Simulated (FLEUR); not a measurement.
Computed results, one entry a study.

MnNi3: parallel and opposed starts. It takes space group Pm-3m (No. 221, cubic). Conventional cell: a = 3.593 Å, b = 3.593 Å, c = 3.593 Å, α = 90.00°, β = 90.00°, γ = 90.00°. Nearest to Mn lie 12 Ni at 2.54 Å. Ni has 4 Mn at 2.54 Å and 8 Ni at 2.54 Å nearest. Farther neighbours are not listed. The calculation used PBE; all-electron FLAPW, Dirac cores, scalar-relativistic bands (and 1 further level or step) in FLEUR MaX-R8.1, with kmax 3.6 1/bohr, gmax 10.8 1/bohr, muffin tin radii Mn: 2.34, Ni: 2.34 bohr, lmax Mn: [8, 6], Ni: [8, 6], hist occupations, smearing width 0.08 eV, mixer Anderson, mixing 0.05, max iterations 90, stop 2.00e-5 me/bohr³, collinear spin, 8×8×8 k-mesh, mesh matched on, starting moments 3.5 1 1 1 μB in one of its runs. The lowest state found is ferromagnetic (initial ferro ++++), the largest site spin moment is 3.30 μB and the next finished state is antiferromagnetic, 41.8 meV a seeded atom higher. The energy gained by spin polarisation is 269 meV a seeded atom and the orbital moment on the atom of largest spin, along its spin (spin–orbit run) is 0.0138 μB. It took 7 runs, 21 min in all on 4 MPI ranks of Intel Xeon Platinum 8488C (Sapphire Rapids), shared host (the runs of this entry). The lowest state found is ferromagnetic, reached from the start ferro ++++, with moments up to 3.30 μB. The next finished state costs 42 meV a seeded atom. The run is spin-polarised, with a total moment of 4.91 μB a cell. Only 5 starts were tried; other patterns of signs, canted and longer-period orders were not.

[Hosts, paths, dates, database ids (printed as entryN), source tags and the programs' standing remarks are cut or masked in the printed files.]

[Where a cell is said to come from a database of computed structures, the database is the Materials Project.]
